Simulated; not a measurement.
# Optical response of Eu, part 2 of 2

Aim: the dielectric function of Eu, and the optical constants that follow from it. The cell comes from an older database entry, whose edges can differ from later determinations, mostly by under a per cent.

DFT, PBE, plane-wave PAW, default files, scalar-relativistic, independent-particle optical response without local fields.

So far. Step 2 (Ground state and bands): There are states at the Fermi level within the smearing, so the occupations stay smeared and the carriers get a Drude term. The cell is left with a pressure of -1.5 GPa, as it stands unrelaxed at this level.

The database entry behind the starting cell differs from later determinations by our own check (about 0.5 % long), so it need not match the best structure at ambient conditions.

### Step 3. Spectrum

The spectrum is a sum over vertical transitions between filled and empty bands at the fixed density, so many empty bands are needed.

This step: DFT, PBE, plane-wave PAW, default files, scalar-relativistic, independent-particle optical response without local fields.

The input, input.yaml:

```yaml
crystal:
  lattice:
    - [-2.303, 2.303, 2.303]
    - [2.303, -2.303, 2.303]
    - [2.303, 2.303, -2.303]
  atoms:
    - { symbol: Eu, position: [0.0, 0.0, 0.0], spin: 7.0 }
magnetization:
  spin_polarized: true
kpoints:
  mp_grid: { grid: [9, 9, 9] }
scf:
  occupations: { method: fermi_dirac, width: 0.05 }
hamiltonian:
  xc: pbe
  pseudopotentials: { kind: paw }
output:
  optics:
    e_range: [0, 20]
    de: 0.05
    sigma: 0.15
    drude_damping: 0.05
    nscf_kmesh: { grid: [10, 10, 10] }
    bands: { spectra_wanted_up_to: 20 }
```

Started as:

```bash
$ dft run input.yaml --threads 4 --pin off --max-ram 8192MiB --backend cpu --events-out ev --progress --plain --runs-dir out
```

Numbers of over 12 decimals in the logs are rounded to 6 here.

Log:

```text
[...]
Crystal: 1 atoms, lattice volume = 48.859 Å³
Basis set: ecut = 420 eV, 959 PW (Γ)
Bands: 16, of which v1, the nominal top of the filled ones, is band 9 counted from 1 (8 counted from 0)
Symmetry: 48 space group operations
[...]
k-points: 35 of 729
[...]
Starting moments: Σ|m| = 7 μB on 1 of 1 site
[...]
SCF iter  14: F=-8766.439797 eV  HF=-8766.439797 eV  |F-HF|=1.82e-12  |Δ(HF+E_count)|=  1.46e-11  Δρ=3.36e-8 (↑3.36e-8 ↓6.64e-9)  dr2=4.40e-13  dr2_m=1.47e-13  M=7.320 μB ∫|m|=7.320 μB  ethr=1.00e-12  ⟨swp⟩=2.4  Hψ=2963  notcnv=0
SCF 1 converged in 14 iterations: F = -8766.439797 eV  dr2 = 4.40e-13
[...]
the search or the solves at the SCF's close seem to have found levels that the self-consistency loop had missed (the run counts 2). By its estimate they hold under 1e-12 electrons; where the run keeps them, the occupations were computed again with them
NSCF: frozen V_eff on 47 k-points
output.optics: what the bands over the 40 summed would add to eps1, eps2 and the energy-loss function is held between a lower and an upper bound (7 Lanczos steps). eps1, eps2 and their loss function (loss_summed_bands) are given on every row as the summed bands alone make them. Along an axis, on a row where the two bounds hold the loss function to about 1 % of the greater of itself and 0.5 % of |1/eps|, its cell (loss_completed) is given, with the completed eps1 and eps2 that it is formed of (a cell that is left empty reads nan in the table and null in the record). The two bounds hold it so along every axis on all 400 rows up to 20.000 eV. [rest of the remark cut]
SCF converged after 14 iterations
Magnetization: 7.3198 μB (12.1599 up, 4.8401 down)
Absolute magnetization: 7.3198 μB (∫|ρ↑−ρ↓|, with the PAW one-centre terms)
[...]
Per-site moments (μB) at R_I (Å): [(7.073384, 1.645427)]
Free energy (F): -8766.439797 eV
[...]
Internal energy: -8766.428148 eV  (E = F + TS)
E sigma→0 (E₀):  -8766.433973 eV
Entropy (-TS):   -0.011649 eV (-11.649 meV/atom)
Fermi energy:    7.640337 eV
[...]
--- Band table (eV; the first three rows and the last of 70) ---
  k-point 0 ↑: bands = [... 5 lower, 7.0942, 7.0942, 7.0942, 7.2101, 7.2101, 7.2101, 7.2440, 9.3648, ... 3 higher]
  k-point 1 ↑: bands = [... 5 lower, 7.0940, 7.0974, 7.1020, 7.1991, 7.2028, 7.2052, 7.2293, 9.1953, ... 3 higher]
  k-point 2 ↑: bands = [... 5 lower, 7.0952, 7.1015, 7.1255, 7.1685, 7.1755, 7.1982, 7.2221, 8.8136, ... 3 higher]
  k-point 34 ↓: bands = [... 5 lower, 7.6484, 11.2529, 11.2568, 11.2568, 11.6638, 11.9835, 11.9835, 11.9916, ... 3 higher]
```

The job ended after 68 s (4 threads of Intel Xeon at 2.50GHz (Skylake/Cascade Lake), shared host; peak memory 1 GiB; 93 s of CPU time).

This step gave:

| Quantity | Value |
| --- | --- |
| magnetization | 7.320 μB |
| absolute magnetization | 7.320 μB |
| site moments | 7.073 μB |
| main peak of the optical conductivity above 1 eV, first axis | 19.40 eV |
| centre of weight of the strongest loss peak in the window | 8.262 eV |
| Drude plasma energy, first axis | 2.933 eV |
| bands summed | 40 |
| spectra valid up to | 28.67 eV |
| program's estimate of the k-sum error in Im epsilon | 0.38 % |
| electrons in the f-sum | 10.98 |

The Im ε, any direction by photon energy; read off at these points:

```csv
photon energy (eV),"Im ε, any direction"
1,27.9
2,12.5
3,4.00
4,3.39
5,2.09
6,1.74
7,0.831
8,0.424
9,0.285
10,0.198
11,0.0854
12,0.166
13,0.120
14,0.111
15,0.0823
16,0.0755
17,0.0756
18,0.157
19,1.16
20,0.861
```

Table of Re ε, any direction by photon energy:

photon energy (eV), Re ε, any direction and a bar from the least value:
```
        1       -0.4 ######################
        2       -8.6 
        3       -3.0 ###############
        4       -1.3 ####################
        5       -0.8 #####################
        6       -0.5 #####################
        7       -0.6 #####################
        8        0.0 #######################
        9        0.3 ########################
       10        0.6 ########################
       11        0.8 #########################
       12        1.0 ##########################
       13        1.1 ##########################
       14        1.2 ##########################
       15        1.3 ##########################
       16        1.5 ###########################
       17        1.7 ###########################
       18        2.2 #############################
       19        2.6 ##############################
       20        1.6 ###########################
```

Values under 1 per cm are given as 1. Table of absorption coefficient, any direction by photon energy:

```
photon energy (eV)  absorption coefficient, any direction (1/cm)
               0.5                                         2.4e5
               1.0                                         3.8e5
               1.5                                         5.4e5
               2.0                                         7.0e5
               2.5                                         6.4e5
               3.0                                         6.1e5
               3.5                                         6.2e5
               4.0                                         6.3e5
               4.5                                         6.5e5
               5.0                                         6.2e5
               5.5                                         6.2e5
               6.0                                         6.6e5
               6.5                                         6.5e5
               7.0                                         6.4e5
               7.5                                         5.4e5
               8.0                                         3.9e5
               8.5                                         2.7e5
               9.0                                         2.1e5
               9.5                                         1.6e5
              10.0                                         1.3e5
              10.5                                         79704
              11.0                                         52653
              11.5                                         62452
              12.0                                         1.0e5
              12.5                                         79863
              13.0                                         75428
              13.5                                         85793
              14.0                                         71839
              14.5                                         60711
              15.0                                         54202
              15.5                                         62719
              16.0                                         50784
              16.5                                         35333
              17.0                                         50048
              17.5                                         49845
              18.0                                         96449
              18.5                                         3.0e5
              19.0                                         6.7e5
              19.5                                         1.0e6
              20.0                                         6.8e5
```

The reflectivity at normal incidence, any direction has structure finer than the step of the table below, so its rows give means over 1 eV, whole bins alone (the curve runs from 0.3 to 20 eV). Peaks (eV: height): 4.3: 44.8, 6.9: 39.8.

Reflectivity at normal incidence, any direction against photon energy; means over each step:

photon energy (eV), reflectivity at normal incidence, any direction (%) and a bar:
```
        1       59.7 #############################
        2       61.8 ##############################
        3       49.9 ########################
        4       40.7 ####################
        5       32.8 ################
        6       28.6 ##############
        7       34.8 #################
        8       23.8 ############
        9        7.6 ####
       10        2.4 #
       11        0.4 
       12        0.1 
       13        0.1 
       14        0.3 
       15        0.5 
       16        0.9 
       17        1.8 #
       18        3.6 ##
       19        6.7 ###
```

The refractive index n and extinction k by photon energy:

```csv
photon energy (eV),n,k
0.5,3.23,4.81
1.0,3.71,3.76
1.5,2.68,3.54
2.0,1.82,3.45
2.5,1.08,2.54
3.0,1.00,2.00
3.5,1.04,1.74
4.0,1.08,1.56
4.5,0.737,1.43
5.0,0.853,1.23
5.5,0.792,1.12
6.0,0.799,1.09
6.5,0.696,0.986
7.0,0.459,0.904
7.5,0.376,0.704
8.0,0.440,0.482
8.5,0.531,0.315
9.0,0.616,0.231
9.5,0.712,0.169
10.0,0.758,0.131
10.5,0.821,0.0749
11.0,0.904,0.0472
11.5,0.973,0.0536
12.0,0.995,0.0832
12.5,1.01,0.0630
13.0,1.05,0.0572
13.5,1.07,0.0627
14.0,1.10,0.0506
14.5,1.12,0.0413
15.0,1.15,0.0357
15.5,1.18,0.0399
16.0,1.21,0.0313
16.5,1.25,0.0211
17.0,1.30,0.0290
17.5,1.36,0.0281
18.0,1.48,0.0529
18.5,1.48,0.158
19.0,1.66,0.349
19.5,1.40,0.528
20.0,1.29,0.333
```

At chosen wavelengths:

| wavelength (nm) | n | k | R (%) | 1/α |
| --- | --- | --- | --- | --- |
| 1550 | 3.89 | 3.622 | 58.0 | 34 nm |
| 800 | 2.60 | 3.513 | 58.9 | 18 nm |
| 633 | 1.93 | 3.461 | 62.4 | 15 nm |
| 450 | 1.03 | 2.229 | 54.7 | 16 nm |
| 308 | 1.08 | 1.584 | 36.7 | 15 nm |
| 248 | 0.85 | 1.227 | 30.9 | 16 nm |
| 193 | 0.68 | 1.009 | 29.4 | 15 nm |

In reflection the computed colour is faintly yellow-green: x = 0.324, y = 0.348, luminous reflectivity 64 %.

### Step 4. Summary of results

* gap on the path: 0 eV
* main peak of the optical conductivity above 1 eV, first axis: 19.4 eV
* Drude plasma energy, first axis: 2.93 eV
* centre of weight of the strongest loss peak in the window, first axis: 8.26 eV

**Reading.** At this level (PBE, independent particles) Eu is a metal with a Drude plasma energy of 2.9 eV; it reflects 65 % at 550 nm. Along x the bare Drude plasma energy is 2.9 eV; Re ε first rises through zero at 0.69 eV, far lower, because interband transitions screen the carriers. Im ε is 28 there, so the loss peak at that energy is weak. The strongest loss structure up to 20 eV has its centre of weight at 8.3 eV; a free-electron gas of the 11.0 electrons in the f-sum would put its plasmon at 17.6 eV. In reflection the computed colour is faintly yellow-green: x = 0.324, y = 0.348, luminous reflectivity 64 %. In the base run ε includes the program's bounded estimate of what the bands above those summed add. The carriers' damping of 0.05 eV is typed, not computed; at 0.8 eV the carriers give 3 % of Im ε along the first axis; the rest comes from the sum over bands, which at low energy also holds close bands and the noise of the mesh. Open f shells are treated without a Hubbard term, which puts f bands too near the Fermi level. Spin-orbit coupling is left out although heavy atoms are present. The magnetic state comes from one start and need not be the lowest. The Fermi-Dirac width of 0.05 eV acts as an electron temperature of 580 K in the carriers' term.

[Logs are printed without paths, hosts, clocks, repeated set-up lines and the standing remarks that a program may print on its own settings, such as how far it seeks lower states.]

[Hosts, paths, dates, database ids (printed as entryN), source tags and the programs' standing remarks are cut or masked in the printed files.]
